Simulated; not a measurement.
# C_N in AlN (F-43m), charge 0, part 2 of 2

Aim: the structure, spin and electronic states of C_N in AlN (F-43m) with charge 0. The model is a cell of 54 host atoms with 1 N taken out and 1 C put in.

Plane-wave PAW DFT, r2SCAN; relaxation and single points of a defect supercell.

So far: Set-up; Relaxation, r2SCAN.

## Step 3: Single point

Level of this step: plane-wave PAW DFT, r2SCAN; single point of a neutral defect supercell on the structure relaxed with r2SCAN; PAW set soft_1.

The relaxed structure is kept and the sampling changed to a 2×2×2 shifted mesh. This run also reports how far each state near the gap is spread, and the spin density at the nuclei.

The sampling is now a 2×2×2 shifted mesh.

The input, q0_M1.point/input.yaml:

```yaml
crystal:
  checkpoint: "../q0_M1.relax.run"
  host: checkpoint
basis:
  ecutwfc: 500
  xc_grid: 2
hamiltonian:
  xc: r2scan
  pseudopotentials: { kind: paw, paw: { folder: soft_1 } }
kpoints:
  mp_grid: { grid: [2, 2, 2], shift: [0.5, 0.5, 0.5] }
magnetization:
  spin_polarized: true
  initial_magnetization: 1
  spin_locking: { lock_magnetization: hard }
scf:
  occupations: { method: fermi_dirac, width: 0.01 }
  max_iter: 80
output:
  forces: true
  eigenvalues: true
  charged_corrections:
    epsilon: 4.64
    static_epsilon: 8.51
    defect_position: [0.416667, 0.416667, 0.416667]
  eigenstates: { localisation: true }
  populations: true
  efg: {}
checkpoint:
  read: "../q0_M1.relax.run"
  write: "../q0_M1.point.run"
  compress: false
  write_wavefunctions: false
  write_every: 100000
```

Command:

```
$ dft run input.yaml --threads 4 --pin off --max-ram 7536MiB --backend cpu --events-out ev --progress --plain --runs-dir out
```

Numbers of over 12 decimals in the logs are rounded to 6 here.

Log:

```text
[...]
crystal.checkpoint: the structure is that of <dir>, a `relax` run, at its step 12: its result, under r2scan at a charge of 0 e; 54 atoms read, 0 with a starting moment; crystal.structure_sha256 for this input is
[...]
Crystal: 54 atoms, lattice volume = 563.102 Å³
Basis set: ecut = 500 eV, 14331 PW (Γ), exchange–correlation on 144×144×144 points (8 copies of the dense FFT grid, shifted against one another)
Bands: 162, of which v1, the nominal top of the filled ones, is band 108 counted from 1 (107 counted from 0)
Symmetry: 1 space group operations
[...]
k-points: 4 of 8 (time reversal used)
[...]
Stability of the state it starts from, as read at its close in the collinear treatment: not read, because the mixer in use, unlike msr1, does not test its closes by its own steps (another_mixer); its run was given moments
Starting moments: Σ|m| = 1 μB on 54 of 54 sites; this step starts from the density that it was given
[...]
SCF iter  10: F=-24929.511095 eV  HF=-24929.511095 eV  |F-HF|=1.19e-9  |Δ(HF+E_count)|=   1.76e-8  Δρ=1.34e-6 (↑1.21e-6 ↓1.34e-6)  dr2=2.48e-8  dr2_τ=1.68e-10  dr2_m=1.80e-10  M=1.000 μB ∫|m|=1.139 μB  ethr=2.93e-11  ⟨swp⟩=3.0  Hψ=2877  notcnv=0
SCF 1 converged in 10 iterations: F = -24929.511095 eV  dr2 = 2.48e-8
[...]
this state was not tested for a lower state beside it, because the mixer in use, unlike msr1, does not test its closes by its own steps (another_mixer; see scf.mixing.algorithm and scf.lower_state_search)
SCF converged after 10 iterations
Magnetization: 1.0000 μB (108.0000 up, 107.0000 down)
Absolute magnetization: 1.1423 μB (∫|ρ↑−ρ↓|, with the PAW one-centre terms)
[...]
Per-site moments (μB) at R_I (Å): [(-5.108448227411794e-7, 0.779451), (0.00120453, 0.775874), (0.000536229, 0.771018), [... 51 left out ...]
Free energy (F): -24929.511095 eV
[...]
Internal energy: -24929.511095 eV  (E = F + TS)
E sigma→0 (E₀):  -24929.511095 eV
Fermi energy:    7.657553 (↑ 9.093834, ↓ 7.657553) eV
[...]
--- Forces (eV/Å), atoms counted from 1 ---
  atom   1  Al     0.03627308     0.04460865     0.04584775
  atom   2  N     -0.00965597    -0.04581295    -0.05343326
  [... 7 atoms left out ...]
  atom  10  N     -0.03542307    -0.03630652    -0.03176414
  [... 1 atom left out ...]
  atom  12  N     -0.03494386    -0.04826099    -0.03389737
  [... 3 atoms left out ...]
  atom  16  N     -0.04644484    -0.02524872    -0.05152807
  [... 7 atoms left out ...]
  atom  24  N      0.01459091    -0.06217382    -0.00912932
  [... 2 atoms left out ...]
  atom  27  Al     0.01815150     0.01170826     0.01937467
  atom  28  C     -0.02137250    -0.04917313    -0.05093958
  atom  29  Al    -0.00486953     0.08155717    -0.01995658
  [... 2 atoms left out ...]
  atom  32  N      0.01429815     0.00019730    -0.07089028
  atom  33  Al    -0.01478110    -0.02748481     0.09199240
  [... 11 atoms left out ...]
  atom  45  Al     0.00014694     0.07090051     0.08406399
  [... 9 atoms left out ...]
  max |Σ_I F_I| component: 3.26e-3 eV/Å
--- PAW observables at the nuclei: V_zz in 10²¹ V/m², potentials from the cell's mean, atoms counted from 1 ---
  [... 18 lines on atoms farther from the defect left out ...]
  atom  10  N  V_zz =    -0.714414   η = 0.4373   by run symmetry: allowed
            electrostatic potential = -516.693416 V   contact ρ = 1410.988120 e/Å³   contact ρ_s (e/Å³): all electrons -0.016209, valence -0.016745
  [... 2 lines on atoms farther from the defect left out ...]
  atom  12  N  V_zz =    -0.242327   η = 0.9554   by run symmetry: allowed
[...]
atom  16  N  V_zz =    -0.283295   η = 0.8343   by run symmetry: allowed
[...]
atom  24  N  V_zz =    +1.033915   η = 0.3221   by run symmetry: allowed
[...]
atom  27  Al V_zz =    -1.340203   η = 0.0194   by run symmetry: allowed
[...]
atom  28  C  V_zz =    +5.661135   η = 0.0884   by run symmetry: allowed
[...]
atom  29  Al V_zz =    +1.255877   η = 0.8812   by run symmetry: allowed
[...]
atom  32  N  V_zz =    +1.033679   η = 0.3269   by run symmetry: allowed
[...]
atom  33  Al V_zz =    +1.139151   η = 0.9988   by run symmetry: allowed
[...]
atom  45  Al V_zz =    -1.444271   η = 0.0875   by run symmetry: allowed
[...]
--- Band table (eV; the first three rows and the last of 8) ---
[...]
[... further k-points left out ...]
--- Löwdin populations: 54 sites ---
  site symbol       q [e]    m [muB]
     0     Al      1.8876    -0.0001
     1      N      6.0470     0.0017
  [... 7 atoms left out ...]
     9      N      6.0514    -0.0006
  [... 1 atom left out ...]
    11      N      6.0458     0.0193
  [... 3 atoms left out ...]
    15      N      6.0467     0.0175
  [... 7 atoms left out ...]
    23      N      6.0201     0.0739
  [... 2 atoms left out ...]
    26     Al      1.9404    -0.0158
    27      C      5.0093     0.6659
    28     Al      1.9186     0.0348
  [... 2 atoms left out ...]
    31      N      6.0198     0.0743
    32     Al      1.9199     0.0321
  [... 11 atoms left out ...]
    44     Al      1.9416    -0.0161
  [... 9 atoms left out ...]
  spilling = 0.007933 (of n_electrons = 215.000000)
```

The job ended after 2 min (4 threads of Arm Neoverse V1, shared host; peak memory 2.9 GiB; 7.7 min of CPU time).

Under r2SCAN at a 2×2×2 shifted mesh the largest force component on this structure is 0.10 eV/Å.

From eigenstates.tsv, first k-point; energies on the run's zero. The participation number counts the atoms that a state is spread over, of 54; bands count from 0.

```csv
spin,band,energy (eV),occupation,participation,largest share on,share
down,101,6.365,1.00,28.8,N54,0.06
down,102,6.368,1.00,28.3,N10,0.06
down,103,6.554,1.00,26.5,N36,0.06
down,104,6.568,1.00,26.5,N52,0.06
down,105,7.109,1.00,4.5,C28,0.44
down,106,7.355,1.00,4.9,C28,0.41
down,107,8.305,0.00,3.9,C28,0.48
down,108,11.774,0.00,49.7,Al9,0.03
down,109,11.796,0.00,49.6,Al17,0.03
down,110,11.822,0.00,50.2,Al19,0.03
down,111,12.147,0.00,51.4,N18,0.03
up,102,6.353,1.00,28.9,N18,0.06
up,103,6.510,1.00,24.9,C28,0.06
up,104,6.544,1.00,25.9,N36,0.06
up,105,6.788,1.00,10.4,C28,0.25
up,106,6.937,1.00,4.9,C28,0.42
up,107,7.168,1.00,5.3,C28,0.39
up,108,11.770,0.00,49.8,Al9,0.03
up,109,11.792,0.00,49.5,Al17,0.03
up,110,11.805,0.00,50.4,Al19,0.03
up,111,12.126,0.00,51.5,N18,0.03
up,112,12.567,0.00,50.1,Al33,0.03
```

Under r2SCAN at the first k-point of a 2×2×2 shifted mesh, the highest filled state is spin down, spread over 5 of 54 atoms, and the lowest empty one, 0.95 eV above it, is spin down, spread over 4 of 54 atoms.

Valence electrons by atom (Löwdin), nearest atoms first, with the excess over far atoms of the same element, which can also hold differences between inequivalent host sites (the log counts sites from 0):

```
atom  distance from the centre (Å)  electrons  excess
 C28                          0.07      5.009       -
Al29                          1.93      1.919   0.030
Al33                          1.94      1.920   0.031
Al27                          1.96      1.940   0.051
Al45                          1.97      1.942   0.053
 N24                          3.07      6.020  -0.027
 N32                          3.07      6.020  -0.027
 N12                          3.10      6.046  -0.001
```

The largest moments in the atoms' spheres: C28 0.38, N32 0.06, N24 0.06, N44 0.02, Al29 0.02, Al33 0.02 μB.

Contact couplings A = (2/3) μ0 ge μB gN μN ρs / (2S h), for each element's most abundant magnetic isotope:

```
atom  isotope  distance from the centre (Å)  contact spin density (e/Å³)  A (MHz)
Al29     27Al                          1.93                        0.280     48.4
Al33     27Al                          1.94                        0.260     44.8
 C28      13C                          0.07                        0.255     42.5
Al45     27Al                          1.97                       -0.184    -31.7
Al27     27Al                          1.96                       -0.178    -30.7
Al19     27Al                          4.76                       0.0850     14.7
 N32      14N                          3.07                        0.174      8.3
 N24      14N                          3.07                        0.173      8.3
Al49     27Al                          3.62                      -0.0127     -2.2
Al41     27Al                          3.61                      -0.0126     -2.2
```

From the caveats of place-levels on the r2SCAN run of this state at a 2×2×2 shifted mesh, each cut to its opening words:

- charge 0 (1 μB): flagged: stability check not made

## Step 4: What came out

```
charge                                                                 : 0
total moment                                                           : 1.00 μB, locked in the input
energy gained in the first finished relaxation of this state as set up : 1.61 eV, from the randomly displaced start
largest displacement from the ideal sites                              : 0.07 Å
neighbours of C28                                                      : Al 1.92, Al 1.93, Al 1.98, Al 1.98, N 3.07, N 3.07, N 3.07, N 3.07, N 3.07, N 3.07, N 3.12, N 3.12 Å
move of C28 off its site                                               : 0.07 Å
highest filled state at the first k-point                              : spin down, spread over 5 of 54 atoms
lowest empty state at the first k-point                                : 0.95 eV above it, spin down, spread over 4 of 54 atoms
largest moment in an atom's sphere                                     : 0.38 μB on C28
largest contact hyperfine coupling                                     : 48 MHz (27Al, Al29)
```

In words: At charge 0 the cell relaxes by 1.61 eV from its start (a figure that depends in part on that start) in its first finished relaxation; after the last one (r2SCAN) atoms stand up to 0.07 Å from the ideal sites; at the first k-point the highest filled state is spread over 5 of 54 atoms and the lowest empty one lies 0.95 eV above it. place-levels (r2SCAN) holds charge 0 at 1 μB, and puts (+1/0) at 0.36 eV and (0/−1) at 1.36 eV above the valence top, with a gap of 3.92 eV. The energy fell by 1.606 eV from the randomly displaced start; against the sites as typed, Al27 ends farthest off, by 0.07 Å, once the mean shift is taken out. Keep in mind: r2SCAN makes the gap too small and tends to spread out bound carriers.

[Logs are printed without paths, hosts, clocks, repeated set-up lines and the standing remarks that a program may print on its own settings, such as how far it seeks lower states.]

[Hosts, paths, dates, database ids (printed as entryN), source tags and the programs' standing remarks are cut or masked in the printed files.]

[A defect's name tells the site on which it was built; relaxed atoms can leave that site.]

[For some hosts the program warned that the k-mesh of the response run may be too coarse for force constants and the static dielectric constant; such warnings are not shown here.]
